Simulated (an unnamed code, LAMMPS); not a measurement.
## How settings change the result for Li+ FSI- in ethylene carbonate and dimethoxyethane at 300 K (182 atoms)

Aim: see how far forces, energy, pressure and gap of Li+ FSI- in ethylene carbonate and dimethoxyethane at 300 K (182 atoms) move when the settings change, and what each change costs. A setting counts as converged where the r.m.s. difference of forces stays under 1 % of the r.m.s. force.

Method: Kohn-Sham DFT, PBE+D4, PAW (set soft_2), plane waves, in the unnamed code.

### Step 1. Set-up

The cell holds 182 atoms: 46 C, 36 O, 94 H, 1 N, 2 S, 2 F and 1 Li. Its edges and angles: a = 12.667 Å, b = 12.667 Å, c = 12.667 Å, α = 90.0°, β = 90.0°, γ = 90.0°. 6 ethylene carbonate, 7 dimethoxyethane, 1 Li+, 1 FSI- placed at random, at 1.1 g/cm³; overlaps pushed apart, then 10 ps at 550 K with Joung-Cheatham ions (J. Phys. Chem. B 112, 9020 (2008)); MMFF94 bonds, angles, torsions, charges and radii (Halgren, J. Comput. Chem. 17, 490 (1996)) in harmonic and 12-6 forms; charges of ions scaled by 0.8. Snapshot after 30 ps at 300 K and fixed volume.

Limits known from the start: The network of contacts between molecules at the start is that of the classical potential that made the cell, and needn't be the one that DFT or experiment would give. The density was typed from a rule of thumb and may lie off the real one at this temperature. Only the Γ point is sampled, in a cell whose shortest periodic width is 13 Å.

### Step 2. Making the structure

A classical potential makes the cell.

This step: classical MD, Joung-Cheatham ions (J. Phys. Chem. B 112, 9020 (2008)); MMFF94 bonds, angles, torsions, charges and radii (Halgren, J. Comput. Chem. 17, 490 (1996)) in harmonic and 12-6 forms; charges of ions scaled by 0.8 (LAMMPS 22 Jul 2025 - Update 4).

The input, in.lmp:

```
# Li+ FSI- in ethylene carbonate and dimethoxyethane
units real
atom_style full
boundary p p p
bond_style harmonic
angle_style harmonic
dihedral_style opls
improper_style harmonic
special_bonds lj 0 0 0.5 coul 0 0 0.75
read_data data.lmp
neigh_modify delay 0 every 1 check yes one 4000
comm_modify cutoff 12.0
timestep 0.5
thermo_style custom step time temp pe press density
thermo_modify norm yes
# push overlapping molecules apart
pair_style soft 2.6
pair_coeff * * 0.0
variable a equal ramp(1,60)
fix ad all adapt 1 pair soft a * * v_a
velocity all create 550 795596 mom yes dist gaussian
fix lim all nve/limit 0.03
fix lan all langevin 550 550 50 795597 zero yes
thermo 1000
run 3000 post no
unfix ad
pair_style lj/cut/coul/long 9.0
pair_modify mix arithmetic tail yes
pair_coeff 1 1 0.0678 3.3680   # C
pair_coeff 2 2 0.0763 3.0430   # O
pair_coeff 3 3 0.0216 2.5400   # H
pair_coeff 4 4 0.0763 2.9870   # O
pair_coeff 5 5 0.0678 3.4070   # C
pair_coeff 6 6 0.0721 3.5530   # N
# [... 22 lines left out ...]
compute msd all msd com yes
thermo 7500
fix md all nvt temp 300 300 100
run 30000 post no
print "== T300: mean square displacement over the hold $(c_msd[4]:%.2f) A^2"
unfix md
uncompute msd
write_dump all custom T300.dump id type xs ys zs modify sort id
```

Started as:

```bash
> lmp -in in.lmp -log none -nocite
```

Numbers of over 12 decimals in the logs are rounded to 6 here.

What it wrote:

```text
LAMMPS (22 Jul 2025 - Update 4)
Reading data file ...
  orthogonal box = (0 0 0) to (12.66673 12.66673 12.66673)
  182 atoms
  orthogonal box = (0 0 0) to (12.66673 12.66673 12.66673)
  173 bonds
  297 angles
  267 dihedrals
  6 impropers
   Step          Time           Temp          PotEng         Press         Density
         0   0              550            0.77167419     2861.2397      1.1000003
      1000   500            508.67757      2.0430653      22672.169      1.1000003
      2000   1000           506.90878      1.940722       20699.667      1.1000003
      3000   1500           473.66695      2.1569174      17396.278      1.1000003
PPPM initialization ...
  G vector (1/distance) = 0.30196435
  grid = 8 8 8
  estimated relative force accuracy = 1.8638488e-05
   Step          Time           Temp          PotEng         Press         Density
      3000   1500           473.66695      0.9126928      1811.5598      1.1000003
      3100   1550           473.66695     -1.0417754      5773.2017      1.1000003
      3200   1600           473.66695     -1.1802016      4805.9715      1.1000003
      3300   1650           473.66695     -1.2801686      4277.8537      1.1000003
[... 2 lines left out ...]
  Energy initial, next-to-last, final =
     0.912692804197433  -1.27939056085731  -1.28016864202566
  Force two-norm initial, final = 644.09612 15.119357
  Iterations, force evaluations = 300 597
   Step          Time           Temp          PotEng         Press         Density
         0   0              550           -1.2801686      5204.1818      1.1000003
      1000   500            515.34025      0.25493904     616.82966      1.1000003
      2000   1000           474.27492      0.29393721     6602.8056      1.1000003
   Step          Time           Temp          PotEng         Press         Density
      2000   1000           474.27492      0.29393721     6602.8056      1.1000003
[... 5 lines left out ...]
   Step          Time           Temp          PotEng         Press         Density
[... 4 lines left out ...]
   Step          Time           Temp          PotEng         Press         Density
[... 2 lines left out ...]
     30000   29000          316.07088     -0.59056872     9214.4746      1.1000003
     37500   36500          295.54507     -0.57140275    -224.45694      1.1000003
     45000   44000          296.79985     -0.46242074    -4823.6107      1.1000003
     47000   46000          276.01055     -0.49193742    -1529.4226      1.1000003
== T300: mean square displacement over the hold 18.75 A^2
```

The input also reads data.lmp (atoms, bonds and types; not printed here).

### Step 3. Plane-wave single point

The first run fixes the reference, at a cutoff of 420 eV.

The input, input.yaml:

```yaml
crystal:
  lattice:
    - [12.66673, 0.0, 0.0]
    - [0.0, 12.66673, 0.0]
    - [0.0, 0.0, 12.66673]
  atoms:
    - { symbol: C, position: [0.8531, 0.92337, 0.09696] }
    - { symbol: O, position: [0.8737, 0.03941, 0.11224] }
    - { symbol: C, position: [0.88404, 0.0624, 0.22333] }
    - { symbol: C, position: [0.98962, 0.02408, 0.26833] }
    - { symbol: O, position: [0.07587, 0.07484, 0.21518] }
    - { symbol: C, position: [0.17466, 0.03044, 0.2475] }
    - { symbol: H, position: [0.82156, 0.88328, 0.16463] }
    - { symbol: H, position: [0.79558, 0.91796, 0.0336] }
    - { symbol: H, position: [0.91956, 0.88362, 0.07171] }
    - { symbol: H, position: [0.81555, 0.03304, 0.27047] }
    - { symbol: H, position: [0.88023, 0.14703, 0.23295] }
    - { symbol: H, position: [0.99268, 0.03925, 0.35355] }
    - { symbol: H, position: [0.99462, 0.94019, 0.25286] }
    - { symbol: H, position: [0.24006, 0.08155, 0.21994] }
    - { symbol: H, position: [0.18728, 0.95699, 0.21346] }
    - { symbol: H, position: [0.18225, 0.02418, 0.32932] }
    - { symbol: C, position: [0.09422, 0.72734, 0.31337] }
    - { symbol: O, position: [0.08924, 0.61685, 0.32136] }
    - { symbol: C, position: [0.16491, 0.57518, 0.24771] }
    - { symbol: C, position: [0.16923, 0.45236, 0.26669] }
    - { symbol: O, position: [0.25036, 0.42545, 0.34482] }
    - { symbol: C, position: [0.27755, 0.31422, 0.34343] }
    - { symbol: H, position: [0.03759, 0.75063, 0.37362] }
    - { symbol: H, position: [0.17277, 0.75613, 0.33167] }
    - { symbol: H, position: [0.06868, 0.74671, 0.23374] }
    - { symbol: H, position: [0.23832, 0.6103, 0.25995] }
    - { symbol: H, position: [0.14278, 0.59405, 0.16906] }
    - { symbol: H, position: [0.09534, 0.41638, 0.28262] }
    - { symbol: H, position: [0.20218, 0.42078, 0.18989] }
    - { symbol: H, position: [0.35689, 0.30853, 0.37022] }
    - { symbol: H, position: [0.27255, 0.29598, 0.25983] }
    - { symbol: H, position: [0.22075, 0.27184, 0.39913] }
    [... 144 atom lines left out ...]
    - { symbol: F, position: [0.5863, 0.02237, 0.24598] }
    - { symbol: S, position: [0.56742, 0.29721, 0.11189] }
    - { symbol: O, position: [0.61345, 0.34527, 0.01838] }
    - { symbol: O, position: [0.55605, 0.36889, 0.202] }
    - { symbol: F, position: [0.45186, 0.28091, 0.0723] }
    - { symbol: Li, position: [0.95506, 0.09766, 0.99114] }
kpoints:
  mp_grid: { grid: [1, 1, 1] }
hamiltonian:
  xc: pbe
  dispersion: d4
scf:
  occupations: { method: fixed }
output:
  forces: true
  stress: true
  populations: true
  dos:
    method: { smearing: { sigma: 0.15 } }
    de: 0.1
    projected: { site_lists: { C: [C], F: [F], H: [H], Li: [Li], "N": ["N"] } }
  eigenvalues: true
  write_density: true
  write_potential: true
  volumetric_format: npy
  elf: true
```

Started as:

```bash
> dft run input.yaml --threads 8 --pin off --max-ram 15872MiB --backend cpu --events-out ev --progress --plain --runs-dir out
```

What it wrote:

```text
Engine: dft, aarch64-unknown-linux-gnu
Pseudopotentials: kind: paw
Pseudopotential: C, paw, valence charge 4, recommended cutoff 420 eV (normal), C.paw
Pseudopotential: O, paw, valence charge 6, recommended cutoff 420 eV (normal), O.paw
Pseudopotential: H, paw, valence charge 1, recommended cutoff 420 eV (normal), H.paw
Pseudopotential: N, paw, valence charge 5, recommended cutoff 420 eV (normal), N.paw
Pseudopotential: S, paw, valence charge 6, recommended cutoff 420 eV (normal), S.paw
Pseudopotential: F, paw, valence charge 7, recommended cutoff 420 eV (normal), F.paw
Pseudopotential: Li, paw, valence charge 3, recommended cutoff 420 eV (normal), Li.paw
[... 5 lines on functional and potentials left out ...]
Crystal: 182 atoms, lattice volume = 2032.327 Å³
Basis set: ecut = 420 eV, 39607 PW (Γ), exchange–correlation on 180×180×180 points (8 copies of the dense FFT grid, shifted against one another)
Bands: 446, of which v1, the nominal top of the filled ones, is band 264 counted from 1 (263 counted from 0)
Symmetry: 1 space group operations
Space group: P1 (ITA 1), of the structure as read, at distance tolerance 1.3e-4 Å
k-points: 1
[... 15 lines on functional and potentials left out ...]
Initial density: superposition of atomic densities (neutral atoms: chi_scale 0, normalization atom), corrected by the library's trained network
Initial wavefunctions: pseudopotential atomic-orbital guess
Functional: x = pbe(κ = 0.804, μ = 0.219515), c = pbe(β = 0.066725)
SCF iter   1: F=—  HF=-37461.722405 eV  |F-HF|=—  |Δ(HF+E_count)|=         —  Δρ=5.62e-3  dr2=9.50e-1  ethr=1.77e-3  ⟨swp⟩=4.0  Hψ=1678  notcnv=0  defer=176
preconditioner: auto → Resta (q_TF=auto, 2.179 Å⁻¹)  ε∞=2.3  [insulator: Δε(μ)=4.233 eV  Ē_g=16.132 eV  n_scr=364 (ndim 8)  ℏωp=18.6 eV  f_vac=0.290  ε∞_Penn≈2.3]
SCF iter   2: F=—  HF=-37461.500967 eV  |F-HF|=—  |Δ(HF+E_count)|=   2.21e-1  Δρ=3.14e-3  dr2=2.19e-1  ethr=1.80e-4  ⟨swp⟩=3.0  Hψ=759  notcnv=0  defer=180
SCF iter   3: F=—  HF=-37461.478141 eV  |F-HF|=—  |Δ(HF+E_count)|=   2.28e-2  Δρ=1.78e-3  dr2=8.33e-2  ethr=4.16e-5  ⟨swp⟩=2.0  Hψ=517  notcnv=0  defer=180
SCF iter   4: F=—  HF=-37461.462455 eV  |F-HF|=—  |Δ(HF+E_count)|=   1.57e-2  Δρ=6.42e-4  dr2=1.07e-2  ethr=1.58e-5  ⟨swp⟩=3.0  Hψ=518  notcnv=0  defer=180
SCF iter   5: F=—  HF=-37461.460620 eV  |F-HF|=—  |Δ(HF+E_count)|=   1.84e-3  Δρ=3.27e-4  dr2=2.25e-3  ethr=2.03e-6  ⟨swp⟩=2.0  Hψ=758  notcnv=0  defer=180
SCF iter   6: F=—  HF=-37461.460208 eV  |F-HF|=—  |Δ(HF+E_count)|=   4.13e-4  Δρ=1.23e-4  dr2=2.91e-4  ethr=4.26e-7  ⟨swp⟩=2.0  Hψ=529  notcnv=0  defer=180
SCF iter   7: F=—  HF=-37461.460152 eV  |F-HF|=—  |Δ(HF+E_count)|=   5.54e-5  Δρ=4.44e-5  dr2=3.71e-5  ethr=5.51e-8  ⟨swp⟩=2.0  Hψ=519  notcnv=0  defer=178
SCF iter   8: F=—  HF=-37461.460285 eV  |F-HF|=—  |Δ(HF+E_count)|=   1.33e-4  Δρ=2.41e-5  dr2=1.06e-5  ethr=7.02e-9  ⟨swp⟩=3.0  Hψ=534  notcnv=0  defer=176
SCF iter   9: F=—  HF=-37461.460284 eV  |F-HF|=—  |Δ(HF+E_count)|=   1.83e-6  Δρ=6.35e-6  dr2=8.43e-7  ethr=2.00e-9  ⟨swp⟩=2.0  Hψ=506  notcnv=0  defer=177
SCF iter  10: F=—  HF=-37461.460283 eV  |F-HF|=—  |Δ(HF+E_count)|=   1.22e-7  Δρ=3.16e-6  dr2=2.00e-7  ethr=1.60e-10  ⟨swp⟩=2.0  Hψ=528  notcnv=0  defer=177
SCF iter  11: F=-37461.460283 eV  HF=-37461.460283 eV  |F-HF|=1.70e-8  |Δ(HF+E_count)|=   4.46e-8  Δρ=1.21e-6  dr2=3.05e-8  ethr=1.89e-11  ⟨swp⟩=21.0  Hψ=4217  notcnv=0
SCF 1 converged in 11 iterations: F = -37461.460283 eV  dr2 = 3.05e-8
  greatest PAW one-centre occupation: 1.000 electrons in one spin orbital (limit 2), on the Li atom at site 181 (counted from 0), in its partial waves of l = 0
WARN: The input density's exchange-correlation potential varies sharply where the density is thin. Do not read a vacuum level from v_tot or v_xc, or from such a field of the output density. On a cell that repeats whose density bears no net charge and no dipole along the vacuum's axis use v_es (v_loc + v_h of the components); [...]
SCF converged after 11 iterations
Free energy (F): -37461.460283 eV
Harris-Foulkes:  -37461.460283 eV  (|F-HF|=1.70e-8)
Internal energy: -37461.460283 eV  (E = F + TS)
E sigma→0 (E₀):  -37461.460283 eV
Fermi energy:    -0.616875 eV
--- Per-component energies (eV) ---
  E_band       = -4675.683563
  E_kinetic    = 12627.647789
  E_local      = -45607.467629  (includes V_loc(G=0)·N_el)
  E_nonlocal   = 3354.872941
  E_hartree    = 17231.418757
  E_xc         = -6123.039413
  E_vxc        = -7665.940474  (∫ρ·V_xc dr)
  E_paw        = -12070.322909  (= ΣΔE_a)
  E_vpaw       = -1847.593894  (= ΣTr[D̂ρ^β])
  E_aug_tail   = -0.039186  (compensation charges beyond the density's cutoff)
  E_ewald      = -6866.465568
  E_disp       = -8.065065  (pairwise vdW)
  E_smearing   = -0.000000  (= −TS)
  E_closure    = -0.000000  (closes the sum)
  Σ components = -37461.460283   (vs F -37461.460283, Δ=0.00e0)
--- Forces (eV/Å), atoms counted from 1 ---
  atom   1  C     -1.52987989     2.28967493    -0.16597557
  atom   2  O     -0.36579263    -1.75240000     0.58127008
  atom   3  C      0.28812747    -0.02555119     0.32760251
  atom   4  C     -0.27874216     0.41822792    -0.65550344
  atom   5  O     -0.07070745     0.14913836     0.22465260
  atom   6  C     -0.05545410     2.39994924    -1.33804351
  atom   7  H     -0.28503570     0.19409495     0.85621632
  atom   8  H     -0.29115690     0.09789618    -0.24758129
  atom   9  H      2.15792474    -0.92753025    -0.54378551
  atom  10  H      0.57138042    -0.21505825    -0.49094799
  atom  11  H      0.02370699     0.73336083    -0.25714385
  atom  12  H     -0.00477450    -0.05483966     0.14051322
  atom  13  H      0.11592269    -0.77562649     0.23372316
  atom  14  H     -0.44605582     0.00212740    -0.00258114
[...]
atom 181  F     -1.85973202    -0.40872913    -0.24055078
  atom 182  Li     0.40694106    -0.48832070     0.18575568
  max |Σ_I F_I| component: 3.72e-5 eV/Å
--- Stress (GPa, compression-positive) ---
        1.740918      -0.623146       0.098727
       -0.623146       1.400841       0.110946
        0.098728       0.110946       1.574690
  P = ⅓ Tr σ = 1.5721 GPa (15.721 kbar)
--- Band table (eV) ---
  k-point 0: bands = ["-44.4088", "-26.8353", "-26.2118", "-24.8279", [... 430 levels ...], "10.6454", "10.6635", "10.6963", "10.7408", "10.7925", "10.8341", "10.8511", "10.8667", "10.9180", "10.9703", "10.9900", "11.0451"]
--- Löwdin populations: 182 sites ---
  site symbol       q [e]
     0      C      4.2590
     1      O      6.3883
     2      C      4.0606
[...]
181     Li      2.2198
  spilling = 0.014531 (of n_electrons = 528.000000)
```

Wall time 23 s (8 threads of Arm Neoverse V2, shared host); peak memory 2.9 GiB.

Reading the cycles: dr2 is the Hartree energy of the density residual (eV), the measure of convergence; HF is the Harris–Foulkes estimate of the energy, which meets the free energy F at convergence.

The program notes that the exchange-correlation potential is rough where the density is thin.

Numbers from this run:

```
free energy                                      : -37461.4603 eV
free energy per atom                             : -205.8322 eV/atom
SCF cycles                                       : 11
pressure                                         : 1.572 GPa
r.m.s. force component                           : 0.9736 eV/Å
longest force                                    : 4.672 eV/Å
Fermi energy                                     : -0.6169 eV
gap (highest filled to lowest empty level) : 3.83 eV
spilling of the projection                       : 0.01453
```

The r.m.s. force component of 0.97 eV/Å and the pressure of 1.6 GPa set the scale for the differences below.

### Step 4. Cutoff 350 eV

The basis is cut, and this run measures the price in accuracy. It goes from 420 to 350 eV.

input.yaml: that of step 3 with these lines changed.

```diff
@@ -23,5 +23,3 @@
   eigenvalues: true
-  write_density: true
-  write_potential: true
-  volumetric_format: npy
-  elf: true
+basis:
+  ecutwfc: "350 eV"
```

What it wrote:

```text
Warning: basis.ecutwfc = 350 eV is below the records' recommended 420 eV, and the density's cutoff is lower with it unless basis.ecutrho_ratio is high enough to keep the records' density cutoff: compare with a run at a higher cutoff
[...]
Crystal: 182 atoms, lattice volume = 2032.327 Å³
Basis set: ecut = 350 eV, 30215 PW (Γ), exchange–correlation on 160×160×160 points (8 copies of the dense FFT grid, shifted against one another)
Bands: 446, of which v1, the nominal top of the filled ones, is band 264 counted from 1 (263 counted from 0)
Symmetry: 1 space group operations
[...]
k-points: 1
[...]
SCF iter   1: F=—  HF=-37456.147980 eV  |F-HF|=—  |Δ(HF+E_count)|=         —  Δρ=6.49e-3  dr2=9.44e-1  ethr=1.77e-3  ⟨swp⟩=4.0  Hψ=1673  notcnv=0  defer=180
[...]
SCF iter  10: F=—  HF=-37455.927547 eV  |F-HF|=—  |Δ(HF+E_count)|=   4.80e-8  Δρ=3.06e-6  dr2=1.77e-7  ethr=1.55e-10  ⟨swp⟩=2.0  Hψ=522  notcnv=0  defer=177
SCF iter  11: F=-37455.927547 eV  HF=-37455.927547 eV  |F-HF|=3.23e-8  |Δ(HF+E_count)|=   2.23e-8  Δρ=1.56e-6  dr2=4.66e-8  ethr=1.89e-11  ⟨swp⟩=18.0  Hψ=3195  notcnv=0
SCF 1 converged in 11 iterations: F = -37455.927547 eV  dr2 = 4.66e-8
[...]
SCF converged after 11 iterations
Free energy (F): -37455.927547 eV
[...]
Internal energy: -37455.927547 eV  (E = F + TS)
E sigma→0 (E₀):  -37455.927547 eV
Fermi energy:    -0.613328 eV
[...]
Σ components = -37455.927547   (vs F -37455.927547, Δ=0.00e0)
--- Forces (eV/Å), atoms counted from 1 ---
  atom   1  C     -1.50904970     2.34281695    -0.14992681
  atom   2  O     -0.36515524    -1.77379247     0.57835440
  atom   3  C      0.33931177    -0.05968381     0.31145244
  atom   4  C     -0.30815975     0.44863015    -0.69458416
[...]
atom 182  Li     0.40828161    -0.48815468     0.18407779
  max |Σ_I F_I| component: 1.12e-4 eV/Å
--- Stress (GPa, compression-positive) ---
        1.909294      -0.622702       0.074731
       -0.622702       1.537110       0.088615
        0.074732       0.088615       1.739168
  P = ⅓ Tr σ = 1.7285 GPa (17.285 kbar)
--- Band table (eV) ---
[...]
--- Löwdin populations: 182 sites ---
  site symbol       q [e]
     0      C      4.2592
     1      O      6.3908
     2      C      4.0603
[...]
181     Li      2.2190
  spilling = 0.014467 (of n_electrons = 528.000000)
```

Elapsed: 18 s, on 8 threads; peak memory 2.3 GiB.

The program notes that the cutoff lies under the one recommended for these potentials.

Forces differ from the reference by 25 meV/Å r.m.s., 2.6 % of their size, over a tolerance of 1 %; the energy by +30 meV/atom and the pressure by +0.16 GPa.

(Part 1 of 3 ends here.)

[Logs are printed without paths, hosts, clocks, repeated set-up lines and the standing remarks that a program may print on its own settings, such as how far it seeks lower states.]

[Hosts, paths, dates, database ids (printed as entryN), source tags and the programs' standing remarks are cut or masked in the printed files.]

[The MMFF94 radii named for the starting cell were scaled by 0.96; in molecules described by MMFF94, hydrogen bound to N, O or S took a small fixed 12-6 site in their place.]
